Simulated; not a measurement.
# BP (P6_3mc): phonon inputs changed, part 3 of 3

Which inputs matter for the phonons of BP (P6_3mc), and which break the run?

DFT LDA, scalar-relativistic, plane waves, PAW; PAW set soft_1.

So far, highest frequency on the path or at a solved wavevector (cm⁻¹): step 3 (the dispersion) 826.

**7. Test: Fermi-Dirac smearing 0.025 eV**

The change under test: Fermi-Dirac smearing 0.025 eV. Smearing changes how the states near the Fermi level or the gap screen a displacement. Against the base run the input also has a 2×2×2 q mesh and no typed dielectric and Born tensors.

input.yaml reads:

```yaml
crystal:
  lattice:
    - [3.1583628605, 0.0, 0.0]
    - [-1.5791814302, 2.7352224716, 0.0]
    - [0.0, 0.0, 5.2413757016]
  atoms:
    - { symbol: B, position: [0.6666666667, 0.3333333333, 0.5004742511] }
    - { symbol: B, position: [0.3333333333, 0.6666666667, 0.0004742511] }
    - { symbol: P, position: [0.6666666667, 0.3333333333, 0.8745257489] }
    - { symbol: P, position: [0.3333333333, 0.6666666667, 0.3745257489] }
kpoints:
  mp_grid: { grid: [12, 12, 8] }
hamiltonian:
  xc: lda
  pseudopotentials: { kind: paw, paw: { folder: soft_1 }, xc_functional: pbe }
scf:
  occupations: { method: fermi_dirac, width: 0.025 }
output:
  eigenvalues: true
phonons:
  method: dfpt
  qmesh: [2, 2, 2]
  temperatures: { t_max: 1000, t_step: 50 }
  qpath:
    path:
      - [[0.0, 0.0, 0.0], [0.5, 0.0, 0.0], [0.33333333, 0.33333333, 0.0], [0.0, 0.0, 0.0], [0.0, 0.0, 0.5], [0.5, 0.0, 0.5], [0.33333333, 0.33333333, 0.5], [0.0, 0.0, 0.5]]
      - [[0.5, 0.0, 0.5], [0.5, 0.0, 0.0]]
      - [[0.33333333, 0.33333333, 0.5], [0.33333333, 0.33333333, 0.0]]
    npoints: 10
```

Command:

```console
> dft run input.yaml --threads 4 --pin off --max-ram 10240MiB --backend cpu --events-out ev --progress --plain --runs-dir out
```

Numbers of over 12 decimals in the logs are rounded to 6 here.

The program printed:

```text
[...]
Crystal: 4 atoms, lattice volume = 45.279 Å³
Basis set: ecut = 420 eV, 881 PW (Γ), exchange–correlation on 48×48×72 points (8 copies of the dense FFT grid, shifted against one another)
Bands: 12, of which v1, the nominal top of the filled ones, is band 8 counted from 1 (7 counted from 0)
Symmetry: 12 space group operations
k-points: 95 of 1152 (time reversal used)
[...]
SCF iter   1: F=—  HF=-1754.925444 eV  |F-HF|=—  |Δ(HF+E_count)|=         —  Δρ=9.63e-2  dr2=4.70e0  ethr=3.10e-3  ⟨swp⟩=6.9  Hψ=8812  notcnv=0
[...]
SCF iter   9: F=-1753.235907 eV  HF=-1753.235907 eV  |F-HF|=4.55e-13  |Δ(HF+E_count)|=  1.18e-11  Δρ=2.84e-8  dr2=2.60e-13  ethr=1.00e-12  ⟨swp⟩=7.2  Hψ=6708  notcnv=0
SCF 1 converged in 9 iterations: F = -1753.235907 eV  dr2 = 2.60e-13
[...]
SCF iter   1: F=—  HF=-1753.235908 eV  |F-HF|=—  |Δ(HF+E_count)|=         —  Δρ=3.32e-7  dr2=2.60e-11  ethr=5.81e-7  ⟨swp⟩=3.3  Hψ=12525  notcnv=0
eigensolver tolerance schedule: the retry pair's looser diagonalisation over-reported the residual by 3581860.22 of it (diagonalisation noise at an unbounded share of the residual, at the tolerance the schedule requests for it); recorded, not acted on — ethr = c·dr2/N_el stays at c = 1.0e-1
[...]
SCF iter   2: F=—  HF=-1753.235907 eV  |F-HF|=—  |Δ(HF+E_count)|=   5.40e-7  Δρ=1.89e-7  dr2=1.19e-11  ethr=1.00e-12  ⟨swp⟩=4.3  Hψ=3107  notcnv=0
SCF iter   3: F=-1753.235907 eV  HF=-1753.235907 eV  |F-HF|=6.82e-13  |Δ(HF+E_count)|=  6.82e-13  Δρ=1.17e-7  dr2=3.65e-12  ethr=1.00e-12  ⟨swp⟩=3.8  Hψ=3537  notcnv=0
SCF 2 converged in 3 iterations: F = -1753.235907 eV  dr2 = 3.65e-12
k-points: 320 of 1152 (irreducible under 2 space group operations, time reversal used)
[...]
SCF iter   3: F=-1753.235907 eV  HF=-1753.235907 eV  |F-HF|=0.00e0  |Δ(HF+E_count)|=  4.55e-13  Δρ=1.78e-7  dr2=5.34e-12  ethr=1.00e-12  ⟨swp⟩=1.0  Hψ=8960  notcnv=0
SCF 3 converged in 3 iterations: F = -1753.235907 eV  dr2 = 5.34e-12
[...]
Bands: 9, of which v1, the nominal top of the filled ones, is band 8 counted from 1 (7 counted from 0)
k-points: 168 of 1152 (irreducible under 4 space group operations, time reversal used)
[...]
Eigensolver: Dense (168 Hₖ)
SCF iter   1: F=—  HF=-1753.235415 eV  |F-HF|=—  |Δ(HF+E_count)|=         —  Δρ=9.83e-5  dr2=6.06e-7  ethr=1.00e-1
[...]
SCF iter   3: F=-1753.235416 eV  HF=-1753.235416 eV  |F-HF|=4.37e-10  |Δ(HF+E_count)|=   2.05e-7  Δρ=1.05e-6  dr2=5.96e-10  ethr=9.54e-10
SCF 1 converged in 3 iterations: F = -1753.235416 eV  dr2 = 5.96e-10
[...]
SCF converged after 9 iterations
Free energy (F): -1753.235907 eV
[...]
Internal energy: -1753.235907 eV  (E = F + TS)
E sigma→0 (E₀):  -1753.235907 eV
Fermi energy:    10.177690 eV
[...]
--- Band table (eV; the first three rows and the last of 95) ---
  k-point 0: bands = [... 4 lower, 7.6248, 9.3210, 9.7850, 9.7850, 12.5137, 12.5137, 12.9826, 13.1322]
  k-point 1: bands = [... 4 lower, 7.6810, 8.7435, 9.6457, 9.6457, 12.6426, 12.6426, 13.1654, 13.2357]
  k-point 2: bands = [... 4 lower, 7.8472, 7.8472, 9.3027, 9.3027, 12.9723, 12.9723, 13.2608, 13.5644]
  k-point 94: bands = [... 4 lower, 3.0824, 3.0824, 6.8662, 6.8662, 12.9514, 12.9514, 14.5238, 14.5238]
[...]
ASR residual: 3.971e-6 → 0.000e0 eV/Å²; symmetrization residual: 3.053e-7 eV/Å²
  ASR residual per site (eV/Å²): 3.97e-6 3.97e-6 2.33e-6 2.33e-6
[...]
Unit cell's response to a homogeneous field: 3 representative field directions (Σ response iterations 9)
  ε∞ (high-frequency dielectric tensor):
        8.981796    -0.000000    -0.000000
       -0.000000     8.981796    -0.000000
       -0.000000    -0.000000     9.470157
  ε⁰ (static dielectric tensor): not given — the deck does not say what the cell's rigid motions are, and on a molecule in a box or a wire the rigid rotations would enter the sum over the modes at Γ. For a crystal or a slab, whose only rigid motions are the translations, set phonons.rigid_motions: translations.
  Born effective charges Z* (e; rows j = field, columns β = displacement):
    site 0:
        -0.66143    0.00000   -0.00000
         0.00000   -0.66143    0.00000
        -0.00000    0.00000   -0.66735
    site 1:
        -0.66143    0.00000    0.00000
         0.00000   -0.66143    0.00000
         0.00000   -0.00000   -0.66735
    site 2:
         0.66143   -0.00000    0.00000
        -0.00000    0.66143   -0.00000
         0.00000   -0.00000    0.66735
    site 3:
         0.66143   -0.00000   -0.00000
        -0.00000    0.66143    0.00000
        -0.00000    0.00000    0.66735
  Z* charge neutrality: 2.281e-3 e pre-enforcement
  solved inside a basis spanned on the 12×12×8 k-mesh, on 12×12×8 k-points, its susceptibility summed on 20×20×10: ε∞ is read to err by 3.1e-2, Z* by 6.4e-3 e; Z* is corrected for what the basis lacks
  optical modes at Γ without the LO–TO term, one row a degenerate level:
      ω (cm⁻¹)  modes    IR ((D/Å)²/amu)
        213.45      2             0.0000
        519.45      1             0.0000
        774.70      1             0.0000
        779.75      2             0.0000
        807.08      1             2.5644
        817.63      2             5.0382
  optical modes at Γ + LO–TO along q̂ = [1.0000, 0.0000, 0.0000]:
      ω (cm⁻¹)  modes    IR ((D/Å)²/amu)
        213.45      2             0.0000
        519.45      1             0.0000
        774.70      1             0.0000
        779.75      2             0.0000
        807.08      1             2.5644
        817.63      1             2.5191
        825.66      1             2.5191
  optical modes at Γ + LO–TO along q̂ = [0.0000, 1.0000, 0.0000]:
      ω (cm⁻¹)  modes    IR ((D/Å)²/amu)
        213.45      2             0.0000
        519.45      1             0.0000
        774.70      1             0.0000
        779.75      2             0.0000
        807.08      1             2.5644
        817.63      1             2.5191
        825.66      1             2.5191
  optical modes at Γ + LO–TO along q̂ = [0.0000, 0.0000, 1.0000]:
      ω (cm⁻¹)  modes    IR ((D/Å)²/amu)
        213.45      2             0.0000
        519.45      1             0.0000
        774.70      1             0.0000
        779.75      2             0.0000
        814.95      1             2.5644
        817.63      2             5.0382
--- Phonons (arbitrary-q DFPT): 4 irreducible q on the 2×2×2 mesh ---
[...]
interpolated dispersion: 94 rows × 12 modes
[...]
```

Wall time 66 s (4 threads of Intel Xeon Platinum 8488C (Sapphire Rapids), shared host); peak memory 1.1 GiB; 4.2 min of CPU time.

Numbers from this step:

```
gap on the k-mesh                                          : 0.7852 eV
sum-rule residual before enforcement                       : 3.97e-6 eV/Å²
miss of the charge sum rule                                : 0.002281 e
estimated error of the dielectric tensor                   : 0.03133
estimated error of the Born charges                        : 0.006435 e
mean frequency                                             : 550.7 cm⁻¹
mean high-frequency dielectric constant                    : 9.145
largest Born charge (third of the trace)                   : -0.6634 e
edges of the widest gap between branches, on path and mesh : 519.4, 703.1 cm⁻¹
```

Frequencies (cm⁻¹) solved at each irreducible wavevector; negative means imaginary. Frequencies by wavevector, by row:

```csv
q in reciprocal lattice units,star,mode 1,mode 2,mode 3,mode 4,mode 10,mode 11,mode 12
0 0 0,1,0,0,0,213.4,807.1,817.6,817.6
0 0 -0.5,1,169.5,169.5,169.5,169.5,796.2,800.2,800.2
0 -0.5 0,3,221.5,297.7,308,404.7,774.1,780,817.6
0 -0.5 -0.5,3,271.6,271.6,295.4,295.4,749.4,791,791
```

Without the LO-TO term. Patterns of degenerate modes are one choice out of their space. Modes at Γ, with each element's share of the kinetic energy:

```csv
mode,frequency (cm⁻¹),symmetry,B %,P %
1,0.0,acoustic,26,74
2,0.0,acoustic,26,74
3,0.0,acoustic,26,74
4,213.4,E2,24,76
5,213.4,E2,24,76
6,519.5,B1,0,100
7,774.7,B1,100,0
8,779.8,E2,76,24
9,779.8,E2,76,24
10,807.1,A1,74,26
11,817.6,E1,74,26
12,817.6,E1,74,26
```

With Fermi-Dirac smearing 0.025 eV the modes at Γ move by less than 0.1 cm⁻¹. The gap is many times the width, so the smearing changes the occupations by next to nothing.

**8. Outcome**

| Item | Value |
| --- | --- |
| highest optical mode at the zone centre (no LO-TO term), base | 818 cm⁻¹ |
| lowest optical zone-centre mode, base | 213 cm⁻¹ |
| highest optical mode at the zone centre (no LO-TO term), a typed displacement of 0.08 Å | 817 cm⁻¹ |
| lowest optical zone-centre mode, a typed displacement of 0.08 Å | 211 cm⁻¹ |
| highest optical mode at the zone centre (no LO-TO term), a typed displacement of 0.01 Å | 818 cm⁻¹ |
| lowest optical zone-centre mode, a typed displacement of 0.01 Å | 213 cm⁻¹ |
| highest optical mode at the zone centre (no LO-TO term), Fermi-Dirac smearing 0.025 eV | 818 cm⁻¹ |
| lowest optical zone-centre mode, Fermi-Dirac smearing 0.025 eV | 213 cm⁻¹ |

Of the tests that ran, the largest move (2.4 cm⁻¹) comes with a typed displacement of 0.08 Å. With three SCF iterations the run did not converge: too few SCF iterations. With finite displacements and a typed displacement of 0.08 Å in place of linear response, the modes at Γ move by up to 2.4 cm⁻¹. With finite displacements and a typed displacement of 0.01 Å in place of linear response, the modes at Γ move by less than 0.1 cm⁻¹. With Fermi-Dirac smearing 0.025 eV the modes at Γ move by less than 0.1 cm⁻¹. The gap is many times the width, so the smearing changes the occupations by next to nothing. The program warns that the interpolation holds no quadrupole term, so branches close to Γ can be off in this crystal. The PAW files were made for PBE and serve the other functionals too. These are harmonic frequencies at zero temperature: anharmonic shifts, linewidths and thermal expansion are left out.

[Logs are printed without paths, hosts, clocks, repeated set-up lines and the standing remarks that a program may print on its own settings, such as how far it seeks lower states.]

[Hosts, paths, dates, database ids (printed as entryN), source tags and the programs' standing remarks are cut or masked in the printed files.]
